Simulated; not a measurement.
# Charge state 0 of H_i (bond centre, by N) in Al3GaN4 (Pm), part 2 of 3

Wanted: the geometry of H_i (bond centre, by N) at charge 0 in Al3GaN4 (Pm), and the states that it brings. We take a cell of 96 host atoms with 1 H put in.

Plane-wave PAW DFT, PBEsol; relaxation and single points of a defect supercell.

So far: The starting structure; Relaxation, PBEsol.

## (3) Single point

Level of this step: plane-wave PAW DFT, PBEsol; single point of a neutral defect supercell on the structure relaxed with PBEsol.

Defect states can disperse in a cell of this size, so the energy is taken again at a 2×2×2 shifted mesh, on the relaxed structure. This run also reports how far each state near the gap is spread, and the spin density at the nuclei.

The sampling is now a 2×2×2 shifted mesh.

The input, q0_M1.point/input.yaml:

```yaml
crystal:
  checkpoint: "../q0_M1.relax.run"
  host: checkpoint
basis:
  ecutwfc: 420
  xc_grid: 2
hamiltonian:
  xc: pbesol
kpoints:
  mp_grid: { grid: [2, 2, 2], shift: [0.5, 0.5, 0.5] }
magnetization:
  spin_polarized: true
  initial_magnetization: 1
  spin_locking: { lock_magnetization: hard }
scf:
  occupations: { method: fermi_dirac, width: 0.01 }
  max_iter: 100
output:
  forces: true
  eigenvalues: true
  charged_corrections:
    epsilon: [4.99, 4.79, 4.8]
    static_epsilon: [9.98, 8.63, 8.67]
    defect_position: [0.530838, 0.5, 0.500535]
  eigenstates: { localisation: true }
  populations: true
  efg: {}
checkpoint:
  read: "../q0_M1.relax.run"
  write: "../q0_M1.point.run"
  compress: false
  write_wavefunctions: false
  write_every: 100000
```

Run with:

```bash
dft run input.yaml --threads 4 --pin off --max-ram 7536MiB --backend cpu --events-out ev --progress --plain --runs-dir out
```

Numbers of over 12 decimals in the logs are rounded to 6 here.

Log:

```text
[...]
crystal.checkpoint: the structure is that of <dir>, a `relax` run, at its step 11: its result, under pbesol at a charge of 0 e; 97 atoms read, 0 with a starting moment; crystal.structure_sha256 for this input is
[...]
Crystal: 97 atoms, lattice volume = 1026.364 Å³
Basis set: ecut = 420 eV, 20007 PW (Γ), exchange–correlation on 144×128×150 points (8 copies of the dense FFT grid, shifted against one another)
Bands: 350, of which v1, the nominal top of the filled ones, is band 253 counted from 1 (252 counted from 0)
Symmetry: 1 space group operations
[...]
k-points: 4 of 8 (time reversal used)
[...]
Starting moments: Σ|m| = 1 μB on 97 of 97 sites; this step starts from the density that it was given
[...]
iter 1 solved again at ethr=6.11e-8 eV; its pass at ethr=3.10e-3 eV (dr2=3.09e-4 eV) is discarded
[...]
SCF iter   7: F=-82100.190270 eV  HF=-82100.190270 eV  |F-HF|=4.22e-10  |Δ(HF+E_count)|=   2.79e-9  Δρ=1.39e-7 (↑1.39e-7 ↓1.25e-7)  dr2=5.78e-10  dr2_m=3.10e-11  M=1.000 μB ∫|m|=1.053 μB  ethr=1.00e-12  ⟨swp⟩=2.5  Hψ=4856  notcnv=0
SCF 1 converged in 7 iterations: F = -82100.190270 eV  dr2 = 5.78e-10
[...]
SCF converged after 7 iterations
Stability checked in part: among states of this total moment the steps that led to this state did not find it unstable. No probe was made; neither looks for a lower state of another moment (fixed_total_moment; see scf.lower_state_search)
Magnetization: 1.0000 μB (253.0000 up, 252.0000 down)
Absolute magnetization: 1.0561 μB (∫|ρ↑−ρ↓|, with the PAW one-centre terms)
[...]
Per-site moments (μB) at R_I (Å): [(4.3112057464546864e-5, 0.775210), (0.000182034, 0.779030), (3.293773869485015e-5, 0.781247), [... 94 left out ...]
Free energy (F): -82100.190270 eV
[...]
Internal energy: -82100.190270 eV  (E = F + TS)
E sigma→0 (E₀):  -82100.190270 eV
Fermi energy:    11.357164 (↑ 11.493566, ↓ 9.632536) eV
[...]
--- Forces (eV/Å), atoms counted from 1 ---
  atom   1  Al     0.00096771     0.00294054    -0.00037361
  atom   2  Al    -0.00210477    -0.00064403    -0.00124196
  [... 20 atoms left out ...]
  atom  23  N      0.00531754    -0.02068272    -0.00002913
  [... 42 atoms left out ...]
  atom  66  Al    -0.00561694     0.01900077    -0.00355877
  [... 2 atoms left out ...]
  atom  69  N     -0.00522013     0.00100856     0.01274439
  [... 1 atom left out ...]
  atom  71  N     -0.00259609    -0.00595625    -0.00266290
  [... 1 atom left out ...]
  atom  73  Al     0.00476761    -0.00041446     0.00845742
  [... 1 atom left out ...]
  atom  75  Al    -0.00014552    -0.00729404     0.01466839
  [... 2 atoms left out ...]
  atom  78  N      0.01382701    -0.01349261     0.00415458
  [... 6 atoms left out ...]
  atom  85  N      0.00013172     0.00338616    -0.00997045
  [... 5 atoms left out ...]
  atom  91  Al    -0.00710517     0.00356087    -0.00428360
  [... 5 atoms left out ...]
  atom  97  H     -0.00775018     0.01064954    -0.01197314
  max |Σ_I F_I| component: 6.60e-5 eV/Å
--- PAW observables at the nuclei: V_zz in 10²¹ V/m², potentials from the cell's mean, atoms counted from 1 ---
  [... 44 lines on atoms farther from the defect left out ...]
  atom  23  N  V_zz =    +1.713024   η = 0.7316   by run symmetry: allowed
            electrostatic potential = -516.544290 V   contact ρ = 1403.679936 e/Å³   contact ρ_s (e/Å³): all electrons +0.750975, valence +0.781440
  [... 84 lines on atoms farther from the defect left out ...]
  atom  66  Al V_zz =    +2.480489   η = 0.0832   by run symmetry: allowed
[...]
atom  69  N  V_zz =    +1.978808   η = 0.5986   by run symmetry: allowed
[...]
atom  71  N  V_zz =    -1.809472   η = 0.3847   by run symmetry: allowed
[...]
atom  73  Al V_zz =    +1.710956   η = 0.2386   by run symmetry: allowed
[...]
atom  75  Al V_zz =    -1.366831   η = 0.2803   by run symmetry: allowed
[...]
atom  78  N  V_zz =    +2.982441   η = 0.0201   by run symmetry: allowed
[...]
atom  85  N  V_zz =    +1.940337   η = 0.5858   by run symmetry: allowed
[...]
atom  91  Al V_zz =    -1.352346   η = 0.2456   by run symmetry: allowed
[...]
atom  97  H  V_zz =    +2.349597   η = 0.0042   by run symmetry: allowed
[...]
--- Band table (eV; the first three rows and the last of 8) ---
[...]
[... further k-points left out ...]
--- Löwdin populations: 97 sites ---
  site symbol       q [e]    m [muB]
     0     Al      1.9165     0.0007
     1     Al      1.9105     0.0009
  [... 20 atoms left out ...]
    22      N      5.8706     0.0450
  [... 42 atoms left out ...]
    65     Al      2.1231     0.3567
  [... 2 atoms left out ...]
    68      N      5.9361     0.0328
  [... 1 atom left out ...]
    70      N      5.8563     0.0002
  [... 1 atom left out ...]
    72     Al      1.9003     0.0036
  [... 1 atom left out ...]
    74     Al      1.9113     0.0063
  [... 2 atoms left out ...]
    77      N      5.9301     0.2429
  [... 6 atoms left out ...]
    84      N      5.9347     0.0297
  [... 5 atoms left out ...]
    90     Al      1.9108     0.0046
  [... 5 atoms left out ...]
    96      H      0.8504     0.0617
  spilling = 0.005515 (of n_electrons = 505.000000)
```

Elapsed: 6.5 min, on 4 threads of Arm Neoverse V1, shared host; peak memory 6.6 GiB; 26 min of CPU time.

Under PBEsol at a 2×2×2 shifted mesh the largest force component on this structure is 0.02 eV/Å.

From eigenstates.tsv, first k-point; energies on the run's zero. The participation number counts the atoms that a state is spread over, of 97; bands count from 0.

```
spin  band  energy (eV)  occupation  participation  largest share on  share
down   246        7.269        1.00           56.5               N79   0.04
down   247        7.296        1.00           48.0               N71   0.05
down   248        7.331        1.00           49.3               N47   0.04
down   249        7.356        1.00           57.3               N39   0.03
down   250        7.513        1.00           60.3               N87   0.03
down   251        7.541        1.00           51.2               N63   0.04
down   252       11.716        0.00           25.5               H97   0.13
down   253       12.142        0.00           34.1               H97   0.10
down   254       12.384        0.00           87.4              Al18   0.02
down   255       12.646        0.00           74.3              Al66   0.05
down   256       12.797        0.00           77.8              Al66   0.04
  up   247        7.288        1.00           48.2               N71   0.05
  up   248        7.325        1.00           48.0               N47   0.05
  up   249        7.348        1.00           57.4               N39   0.03
  up   250        7.505        1.00           59.9               N87   0.03
  up   251        7.535        1.00           50.5               N63   0.04
  up   252       10.998        1.00            7.7               H97   0.25
  up   253       11.989        0.00           83.0              Al66   0.03
  up   254       12.339        0.00           86.6               H97   0.02
  up   255       12.606        0.00           65.0              Al66   0.06
  up   256       12.770        0.00           75.8              Al66   0.04
  up   257       12.845        0.00           80.4              Al66   0.03
```

Under PBEsol at the first k-point of a 2×2×2 shifted mesh, the highest filled state is spin up, spread over 8 of 97 atoms, and the lowest empty one, 0.72 eV above it, is spin down, spread over 25 of 97 atoms.

Löwdin populations of the atoms near the centre, and their excess over far atoms of the same element, which can also hold differences between inequivalent host sites (the log counts sites from 0):

| atom | distance from the centre (Å) | electrons | excess |
| --- | --- | --- | --- |
| H97 | 0.41 | 0.850 | - |
| Al66 | 1.36 | 2.123 | 0.208 |
| N78 | 1.52 | 5.930 | -0.010 |
| Al75 | 2.50 | 1.911 | -0.004 |
| N85 | 2.50 | 5.935 | -0.005 |
| N69 | 2.51 | 5.936 | -0.004 |
| Al91 | 2.51 | 1.911 | -0.005 |
| N23 | 2.53 | 5.871 | -0.069 |

The largest moments in the atoms' spheres: N78 0.09, Al66 0.04, N23 0.04, N69 0.03, N85 0.03, H97 0.02 μB.

Isotropic hyperfine couplings from the contact spin densities (Fermi contact term with core polarisation, no dipolar part), the largest:

| atom | isotope | distance from the centre (Å) | contact spin density (e/Å³) | A (MHz) |
| --- | --- | --- | --- | --- |
| Al66 | 27Al | 1.36 | 2.55 | 440.8 |
| N78 | 14N | 1.52 | 1.49 | 71.2 |
| Ga36 | 69Ga | 3.81 | 0.267 | 42.6 |
| Ga20 | 69Ga | 3.81 | 0.234 | 37.4 |
| N23 | 14N | 2.53 | 0.751 | 36.0 |
| Ga28 | 69Ga | 4.84 | 0.151 | 24.0 |
| Al67 | 27Al | 4.05 | 0.124 | 21.5 |
| Ga44 | 69Ga | 4.84 | 0.129 | 20.6 |
| Al83 | 27Al | 4.05 | 0.116 | 20.0 |
| Ga4 | 69Ga | 5.78 | 0.125 | 20.0 |

(Part 2 of 3 ends here.)

[Logs are printed without paths, hosts, clocks, repeated set-up lines and the standing remarks that a program may print on its own settings, such as how far it seeks lower states.]

[Hosts, paths, dates, database ids (printed as entryN), source tags and the programs' standing remarks are cut or masked in the printed files.]

[A defect's name tells the site on which it was built; relaxed atoms can leave that site.]

[For some hosts the program warned that the k-mesh of the response run may be too coarse for force constants and the static dielectric constant; such warnings are not shown here.]
